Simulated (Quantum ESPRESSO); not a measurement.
# MnGa4: orders under volume

Wanted: the trend of the moments of MnGa4 with volume.

Program: Quantum ESPRESSO 7.5. Level of theory: PBE; plane waves with GBRV 1.5 PBE potentials, no spin-orbit coupling. Results are calculated unless marked as measured.

Most raw output is cut from this account.

## (1) The starting structure

The structure is cubic, space group Im-3m (No. 229). Conventional cell: a = 5.544 Å, b = 5.544 Å, c = 5.544 Å, α = 90.00°, β = 90.00°, γ = 90.00°. Nearest to Mn lie 8 Ga at 2.40 Å. Nearest to Ga lie 2 Mn at 2.40 Å. Farther neighbours are not listed.

The cell comes from Materials Project 2023-11-01, a database of computed structures, and need not be the stable phase.

## (2) Volume 0.92, ferro +

All lengths scale alike; the factor is that of the volume. Atoms keep their fractional places. Seeded atoms are those given a starting moment.

The input, pw.in:

```
&CONTROL
  calculation = 'scf'
  prefix = 'pwscf'
  outdir = './tmp'
  pseudo_dir = './pseudo'
  disk_io = 'nowf'
  tprnfor = .true.
  tstress = .true.
/
&SYSTEM
  ibrav = 0
  celldm(1) = 8
  nat = 5
  ntyp = 2
  ecutwfc = 40
  ecutrho = 280
  nbnd = 59
  occupations = 'smearing'
  smearing = 'fd'
  degauss = 0.00367493
  nspin = 2
  starting_magnetization(1) = 0.2333
  starting_magnetization(2) = 0
/
&ELECTRONS
  conv_thr = 1d-08
  electron_maxstep = 150
  mixing_beta = 0.3
/
ATOMIC_SPECIES
Mn     54.9380 mn_pbe_v1.5.uspp.F.UPF
Ga     69.7230 ga_pbe_v1.4.uspp.F.UPF
CELL_PARAMETERS alat
  -0.6368103817504    0.6368103817504    0.6368103817504
   0.6368103817504   -0.6368103817504    0.6368103817504
   0.6368103817504    0.6368103817504   -0.6368103817504
ATOMIC_POSITIONS crystal
Mn      0.0000000000    0.0000000000    0.0000000000
Ga      0.0000000000    0.0000000000    0.5000000000
Ga      0.0000000000    0.5000000000    0.0000000000
Ga      0.5000000000    0.0000000000    0.0000000000
Ga      0.5000000000    0.5000000000    0.5000000000
K_POINTS automatic
8 8 8 0 0 0
```

Command:

```console
$ OMP_NUM_THREADS=1 mpirun -n 4 pw.x -nk 4 -in pw.in > pw.out
```

Elapsed: 66 s, on 4 MPI ranks of Arm Neoverse V1, shared host; peak memory 0.55 GiB.

Spin moment in the atom's sphere by atom:

```tsv
atom	spin moment in the atom's sphere (μB)
Mn1	0.579
Ga2	-0.004
Ga3	-0.004
Ga4	-0.004
Ga5	-0.004
```

Read from the output:

```
smearing term TS       : 0.01617 eV
pressure               : 12.48 GPa
magnetization          : 0.615 μB
absolute magnetization : 0.741 μB
final state            : ferromagnetic
```

## (3) Volume 0.92, antiferro q=(1/2,1/2,1/2) +-

The wavevector q is in fractions of the reciprocal vectors of the crystal's primitive cell, as the cells of these inputs are built from it; moments change sign between cells as cos(2π q·R).

The input, pw.in:

```
&CONTROL
  calculation = 'scf'
  prefix = 'pwscf'
  outdir = './tmp'
  pseudo_dir = './pseudo'
  disk_io = 'nowf'
  tprnfor = .true.
  tstress = .true.
/
&SYSTEM
  ibrav = 0
  celldm(1) = 8
  nat = 10
  ntyp = 3
  ecutwfc = 40
  ecutrho = 280
  nbnd = 110
  occupations = 'smearing'
  smearing = 'fd'
  degauss = 0.00367493
  nspin = 2
  starting_magnetization(1) = 0.2333
  starting_magnetization(2) = -0.2333
  starting_magnetization(3) = 0
/
&ELECTRONS
  conv_thr = 2d-08
  electron_maxstep = 150
  mixing_beta = 0.3
/
ATOMIC_SPECIES
Mn1    54.9380 mn_pbe_v1.5.uspp.F.UPF
Mn2    54.9380 mn_pbe_v1.5.uspp.F.UPF
Ga     69.7230 ga_pbe_v1.4.uspp.F.UPF
CELL_PARAMETERS alat
  -1.2736207635008    1.2736207635008    1.2736207635008
   0.0000000000000    0.0000000000000    1.2736207635008
   0.0000000000000    1.2736207635008    0.0000000000000
ATOMIC_POSITIONS crystal
Mn1     0.0000000000    0.0000000000    0.0000000000
Mn2     0.5000000000    0.0000000000    0.0000000000
Ga      0.7500000000    0.0000000000    0.5000000000
Ga      0.2500000000    0.0000000000    0.5000000000
Ga      0.7500000000    0.5000000000    0.0000000000
Ga      0.2500000000    0.5000000000    0.0000000000
Ga      0.2500000000    0.0000000000    0.0000000000
Ga      0.7500000000    0.0000000000    0.0000000000
Ga      0.7500000000    0.5000000000    0.5000000000
Ga      0.2500000000    0.5000000000    0.5000000000
K_POINTS automatic
4 8 8 0 0 0
```

Wall time 5.1 min (4 MPI ranks); peak memory 1.1 GiB; 20 min of CPU time.

Spin moment in the atom's sphere by atom:

```tsv
atom	spin moment in the atom's sphere (μB)
Mn1	0.924
Mn2	-0.924
Ga3	0.000
Ga4	0.000
Ga5	0.000
Ga6	0.000
Ga7	0.000
Ga8	0.000
Ga9	0.000
Ga10	0.000
```

Numbers from this step:

```yaml
smearing_term_ts: 0.01608 eV
pressure: 12.73 GPa
magnetization: 0 μB
absolute_magnetization: 2.372 μB
final_state: antiferromagnetic
```

## (4) Volume 0.92, no spin polarisation

The input, pw.in:

```
&CONTROL
  calculation = 'scf'
  prefix = 'pwscf'
  outdir = './tmp'
  pseudo_dir = './pseudo'
  disk_io = 'nowf'
  tprnfor = .true.
  tstress = .true.
/
&SYSTEM
  ibrav = 0
  celldm(1) = 8
  nat = 5
  ntyp = 2
  ecutwfc = 40
  ecutrho = 280
  nbnd = 57
  occupations = 'smearing'
  smearing = 'fd'
  degauss = 0.00367493
/
&ELECTRONS
  conv_thr = 1d-08
  electron_maxstep = 150
  mixing_beta = 0.3
/
ATOMIC_SPECIES
Mn     54.9380 mn_pbe_v1.5.uspp.F.UPF
Ga     69.7230 ga_pbe_v1.4.uspp.F.UPF
CELL_PARAMETERS alat
  -0.6368103817504    0.6368103817504    0.6368103817504
   0.6368103817504   -0.6368103817504    0.6368103817504
   0.6368103817504    0.6368103817504   -0.6368103817504
ATOMIC_POSITIONS crystal
Mn      0.0000000000    0.0000000000    0.0000000000
Ga      0.0000000000    0.0000000000    0.5000000000
Ga      0.0000000000    0.5000000000    0.0000000000
Ga      0.5000000000    0.0000000000    0.0000000000
Ga      0.5000000000    0.5000000000    0.5000000000
K_POINTS automatic
8 8 8 0 0 0
```

It took 33 s on 4 MPI ranks; peak memory 0.45 GiB; 2.2 min of CPU time.

This step gave:

```yaml
smearing_term_ts: 0.03178 eV
pressure: 12.44 GPa
final_state: non-magnetic (no spin polarisation)
```

## (5) Volume 1.08, ferro +

Changes to pw.in since step 4:

```diff
@@ -16,3 +16,3 @@
   ecutrho = 280
-  nbnd = 57
+  nbnd = 59
   occupations = 'smearing'
@@ -20,2 +20,5 @@
   degauss = 0.00367493
+  nspin = 2
+  starting_magnetization(1) = 0.2333
+  starting_magnetization(2) = 0
 /
@@ -30,5 +33,5 @@
 CELL_PARAMETERS alat
-  -0.6368103817504    0.6368103817504    0.6368103817504
-   0.6368103817504   -0.6368103817504    0.6368103817504
-   0.6368103817504    0.6368103817504   -0.6368103817504
+  -0.6717723292914    0.6717723292914    0.6717723292914
+   0.6717723292914   -0.6717723292914    0.6717723292914
+   0.6717723292914    0.6717723292914   -0.6717723292914
 ATOMIC_POSITIONS crystal
```

It took 95 s on 4 MPI ranks; peak memory 0.6 GiB.

This step gave:

| Item | Value |
| --- | --- |
| smearing term TS | 0.01594 eV |
| pressure | -4.708 GPa |
| magnetization | 0.712 μB |
| absolute magnetization | 1.013 μB |
| final state | ferromagnetic |
| largest moment | 0.8007 μB |

## (6) The series

The runs not shown differ from these in the moved quantity alone.

States, by row:

```tsv
volume	ferro +	antiferro q=(1/2,1/2,1/2) +-	no spin polarisation
0.92	ferromagnetic	antiferromagnetic	non-magnetic
0.96	ferromagnetic	antiferromagnetic	non-magnetic
1	ferromagnetic	antiferromagnetic	non-magnetic
1.04	ferromagnetic	antiferromagnetic	non-magnetic
1.08	ferromagnetic	antiferromagnetic	non-magnetic
```

Table of largest site moment by volume:

```tsv
volume (factor)	ferro + (μB)	antiferro q=(1/2,1/2,1/2) +- (μB)
0.9200	0.579	0.924
0.9600	0.632	1.03
1.0000	0.685	1.14
1.0400	0.740	1.26
1.0800	0.801	1.39
```

The energy less that of the parallel start by volume; values in meV a seeded atom:

```tsv
volume (factor)	antiferro q=(1/2,1/2,1/2) +-	no spin polarisation
0.9200	-26.8	19.1
0.9600	-33.5	24.8
1.0000	-41.2	31.0
1.0400	-50.2	37.6
1.0800	-60.8	44.9
```

Table of energy over the lowest by volume; values in meV an atom:

```tsv
volume (factor)	ferro +	antiferro q=(1/2,1/2,1/2) +-	no spin polarisation
0.9200	81.6	76.2	85.4
0.9600	36.9	30.2	41.8
1.0000	14.4	6.20	20.6
1.0400	10.0	0	17.6
1.0800	19.9	7.68	28.8
```

## (7) What came out

```
moment, parallel start       : 0.579 to 0.801 μB
states met from these starts : antiferromagnetic and ferromagnetic
```

**Reading.** The moment of the parallel start goes from 0.579 μB at 0.92 to 0.801 μB at 1.08. The net moment of the cell goes from 0.615 to 0.712 μB. The radius of the spheres follows the nearest distance, so part of the change of the site moments is the spheres'. The largest moment of the start antiferro q=(1/2,1/2,1/2) +- lies between 0.924 and 1.39 μB. The start antiferro q=(1/2,1/2,1/2) +- lies under the parallel one at every finished point, by 26.8 to 60.8 meV a seeded atom.

[Logs and program files are shortened in this print: banners, set-up blocks, solver, clock and traceback lines can be left out without a mark of their own.]

[Logs are printed without paths, hosts, clocks, repeated set-up lines and the standing remarks that a program may print on its own settings, such as how far it seeks lower states.]

[Hosts, paths, dates, database ids (printed as entryN), source tags and the programs' standing remarks are cut or masked in the printed files.]

[Where a cell is said to come from a database of computed structures, the database is the Materials Project.]
